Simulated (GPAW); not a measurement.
# How AgI (Iodargyrite) absorbs and reflects light, part 2 of 2

Aim: the dielectric function of AgI (Iodargyrite), and the optical constants that follow from it. The cell comes from an older database entry, whose edges can differ from later determinations, mostly by under a per cent.

GPAW 26.7.0; DFT, PBE, plane-wave PAW (GPAW data sets), scalar-relativistic, RPA, optical limit.

So far. Step 2 (Ground state): There is a gap, 1.37 eV on this mesh (points off the mesh can give less), so no carriers' term is needed.

The database entry behind the starting cell is an old determination (1935), so it need not match the best structure at ambient conditions.

## 4. Dielectric function, RPA (continued)

Some rows of df_x.csv (energy; Re and Im without local fields; Re and Im with them):

```text
0.000000, 5.492874, 0.000000, 4.882049, -0.000000
0.555532, 5.587435, 0.056960, 4.972345, 0.054758
1.143969, 6.034920, 0.331064, 5.408702, 0.331433
1.768324, 6.125896, 0.510766, 5.449488, 0.505849
2.431988, 6.246814, 0.941236, 5.485153, 0.935331
3.138794, 6.469937, 1.858455, 5.556439, 1.800121
3.893091, 6.558533, 4.130989, 5.565512, 3.857880
4.699832, 5.558345, 4.185873, 4.199690, 3.708455
5.564682, 5.990987, 5.216733, 4.009310, 3.807699
6.494155, 2.436677, 6.763595, 1.835062, 4.350354
7.495775, -0.736393, 5.731038, 0.770780, 3.886233
8.578281, -1.239317, 2.836201, -0.414709, 2.809330
9.751884, -0.847493, 1.827568, -0.432421, 1.794385
11.028587, -0.520104, 1.437115, -0.140138, 1.403534
12.422601, -0.025741, 0.943598, 0.128111, 0.833242
13.950874, 0.199194, 0.823057, 0.358197, 0.732388
15.633783, 0.204549, 0.866494, 0.529499, 0.712827
17.496047, 0.196142, 0.498278, 0.402238, 0.552701
19.567954, 0.389244, 0.366947, 0.520946, 0.432193
```

The Im ε has structure finer than the step of the table below, so its rows give means over 0.5 eV, whole bins alone (the curve runs from 0 to 21.9 eV). Peaks (eV: height): E ∥ x 4.93: 4.35, 6.12: 5.61; E ∥ z 2.10: 2.30, 4.02: 5.57, 4.98: 5.75, 6.23: 6.20, 6.99: 4.76.

Values under the direct gap are tails of Lorentzian lines. Im ε against photon energy; means over each step:

```tsv
photon energy (eV)	E ∥ x	E ∥ z
0.5	0.0499	0.0528
1.0	0.229	0.222
1.5	0.650	0.750
2.0	1.10	1.47
2.5	1.27	0.944
3.0	1.74	1.88
3.5	2.65	2.57
4.0	3.75	4.30
4.5	3.85	4.51
5.0	4.00	4.95
5.5	3.68	3.21
6.0	5.09	5.05
6.5	4.48	4.59
7.0	4.54	4.51
7.5	4.10	4.36
8.0	3.97	3.93
8.5	2.95	2.96
9.0	2.63	2.72
9.5	2.19	2.40
10.0	1.73	1.74
10.5	1.62	1.63
11.0	1.40	1.24
11.5	1.24	1.09
12.0	0.988	0.979
12.5	0.852	0.864
13.0	0.879	0.891
13.5	0.750	0.734
14.0	0.721	0.761
14.5	0.701	0.783
15.0	0.713	0.843
15.5	0.707	0.709
16.0	0.747	0.676
16.5	0.689	0.650
17.0	0.665	0.680
17.5	0.565	0.553
18.0	0.515	0.485
18.5	0.491	0.450
19.0	0.489	0.495
19.5	0.446	0.463
20.0	0.416	0.411
20.5	0.437	0.432
21.0	0.449	0.424
21.5	0.409	0.389
```

Re ε against photon energy:

```tsv
photon energy (eV)	E ∥ x	E ∥ z
0.0	4.88	5.06
0.5	4.95	5.14
1.0	5.25	5.45
1.5	4.93	5.20
2.0	5.72	6.10
2.5	5.69	5.42
3.0	5.52	5.58
3.5	5.52	5.87
4.0	4.88	5.91
4.5	3.80	4.90
5.0	3.22	2.56
5.5	3.92	3.55
6.0	3.34	3.83
6.5	1.83	1.10
7.0	1.51	1.30
7.5	0.777	0.487
8.0	-0.101	-0.405
8.5	-0.460	-0.548
9.0	-0.0931	0.0507
9.5	-0.631	-0.703
10.0	-0.212	-0.449
10.5	-0.227	-0.349
11.0	-0.142	-0.321
11.5	-0.100	-0.0696
12.0	-0.110	-0.0311
12.5	0.168	0.181
13.0	0.195	0.187
13.5	0.234	0.260
14.0	0.360	0.455
14.5	0.418	0.407
15.0	0.451	0.428
15.5	0.506	0.350
16.0	0.479	0.402
16.5	0.448	0.449
17.0	0.433	0.416
17.5	0.403	0.372
18.0	0.477	0.418
18.5	0.496	0.498
19.0	0.539	0.556
19.5	0.514	0.491
20.0	0.584	0.560
20.5	0.611	0.568
21.0	0.576	0.560
21.5	0.578	0.530
```

Refractive index n and extinction k against photon energy:

```tsv
photon energy (eV)	n, E ∥ x	k, E ∥ x	n, E ∥ z	k, E ∥ z
0	2.21	0	2.25	0
1	2.29	0.0397	2.33	0.0391
2	2.41	0.270	2.50	0.356
3	2.38	0.359	2.40	0.397
4	2.37	0.874	2.64	1.03
5	2.07	1.03	2.10	1.36
6	2.18	1.19	2.25	1.12
7	1.78	1.29	1.76	1.34
8	1.39	1.43	1.34	1.49
9	1.14	1.18	1.19	1.16
10	0.871	0.985	0.799	1.04
11	0.798	0.882	0.683	0.888
12	0.655	0.733	0.684	0.706
13	0.741	0.596	0.748	0.610
14	0.766	0.475	0.826	0.476
15	0.806	0.445	0.840	0.527
16	0.826	0.451	0.769	0.435
17	0.784	0.427	0.784	0.446
18	0.767	0.335	0.727	0.333
19	0.797	0.310	0.808	0.311
20	0.806	0.257	0.790	0.254
21	0.810	0.283	0.795	0.267
```

The Im ε, E ∥ x has structure finer than the step of the table below, so its rows give means over 1 eV, whole bins alone (the curve runs from 0 to 21.9 eV). Peaks (eV: height): without local fields 6.1: 8.31, 7.0: 7.57; with local fields 4.9: 4.35, 6.1: 5.61.

Values under the direct gap are tails of Lorentzian lines. Table of Im ε, E ∥ x by photon energy; means over each step:

```tsv
photon energy (eV)	without local fields	with local fields
1	0.329	0.331
2	0.916	0.917
3	1.94	1.89
4	3.81	3.58
5	4.35	3.76
6	6.85	4.69
7	6.85	4.39
8	4.38	3.81
9	2.68	2.60
10	1.85	1.78
11	1.44	1.41
12	1.01	1.01
13	0.925	0.852
14	0.821	0.717
15	0.866	0.705
16	0.776	0.727
17	0.595	0.651
18	0.463	0.517
19	0.396	0.481
20	0.371	0.422
21	0.328	0.440
```

The loss function −Im 1/ε at q → 0 has structure finer than the step of the table below, so its rows give means over 1 eV, whole bins alone (the curve runs from 0 to 21.9 eV). Peaks (eV: height): E ∥ x 13.5: 1.24, 17.4: 1.19; E ∥ z 13.3: 1.22, 17.4: 1.29.

Values under the direct gap are tails of Lorentzian lines. Table of loss function −Im 1/ε at q → 0 by energy loss; means over each step:

```tsv
energy loss (eV)	E ∥ x	E ∥ z
1	0.0119	0.0112
2	0.0311	0.0373
3	0.0529	0.0462
4	0.0948	0.0860
5	0.140	0.156
6	0.151	0.147
7	0.210	0.209
8	0.261	0.262
9	0.377	0.363
10	0.547	0.515
11	0.705	0.754
12	1.00	1.03
13	1.11	1.11
14	1.12	1.05
15	0.984	1.01
16	0.959	1.09
17	1.08	1.11
18	1.06	1.14
19	0.956	0.946
20	0.837	0.897
21	0.818	0.865
```

At chosen wavelengths:

```tsv
wavelength (nm)	n x	k x	R (%) x	1/α x	n z	k z	R (%) z	1/α z
1550	2.26	0.022	14.9	5.5 µm	2.30	0.023	15.5	5.4 µm
633	2.42	0.226	17.5	223 nm	2.50	0.286	19.0	176 nm
532	2.28	0.202	15.5	209 nm	2.20	0.208	14.4	204 nm
450	2.34	0.378	17.2	95 nm	2.50	0.308	19.0	116 nm
405	2.38	0.376	17.8	86 nm	2.41	0.370	18.0	87 nm
365	2.48	0.545	20.1	53 nm	2.55	0.505	20.6	57 nm
248	2.07	1.025	20.9	19 nm	2.10	1.361	26.8	14 nm
```

Below the direct gap, k and the depth come from the tails of the Lorentzian lines, not from transitions.

Rows near the edge hang on the gap, which this functional as a rule makes too small, and phonon-assisted absorption is left out.

## 5. Outcome

| Property | Result |
| --- | --- |
| electronic dielectric constant ε∞, mean over x, y and z (by symmetry where fewer were run) (RPA) | 4.94 |
| main peak of Im epsilon, first axis | 6.14 eV |

What this shows: At this level (PBE, RPA) AgI has a mean ε∞ = 4.94 and n = 2.26 at 1550 nm (E ∥ x), and Im ε peaks at 6.1 eV (E ∥ x). On the mesh the gap is 1.37 eV and the least direct gap 1.37 eV. Local fields change the static value along x from 5.49 to 4.88 (-11 %). Distinct maxima of Im ε, read by a parabola through the highest points, lie at 4.93 eV (4.4), 6.14 eV (5.6), 7.11 eV (4.8) and 7.75 eV (4.4) for E ∥ x. The static values by axis are 4.88 (x), 5.06 (z). Excitons and phonon-assisted transitions are missing; PBE gaps are as a rule too small, which pulls the onset down and ε∞ up. Spin-orbit coupling is left out although heavy atoms are present. The sum runs over mesh points, so small or evenly spaced maxima can still be ripples of the mesh. The mesh misses the corner K of the hexagonal zone, so gaps read from it can be too wide where band edges lie there. In this version of GPAW the matrix elements of the optical limit are incomplete, which can lower ε − 1 by up to a tenth where first-row anions or d states rule, and shift it by more in d metals.

Run times and hardware (GPAW, PBE, AgI, 4 atoms, cutoff 500 eV), all on 1 thread of Arm Neoverse V1, shared host:

| run | k-mesh | local-field cutoff | wall time |
| --- | --- | --- | --- |
| SCF | 6×6×3 | – | 29 s |
| states at fixed density | 8×8×4 | – | 5.9 min |
| dielectric function | 8×8×4 | 60 eV | 58 s |

Each time is that of one step. Some steps read the files of earlier runs, which need not all be listed here.

[Machine, clock and banner lines and Python warnings are left out of the logs.]

[Logs are printed without paths, hosts, clocks, repeated set-up lines and the standing remarks that a program may print on its own settings, such as how far it seeks lower states.]

[Hosts, paths, dates, database ids (printed as entryN), source tags and the programs' standing remarks are cut or masked in the printed files.]
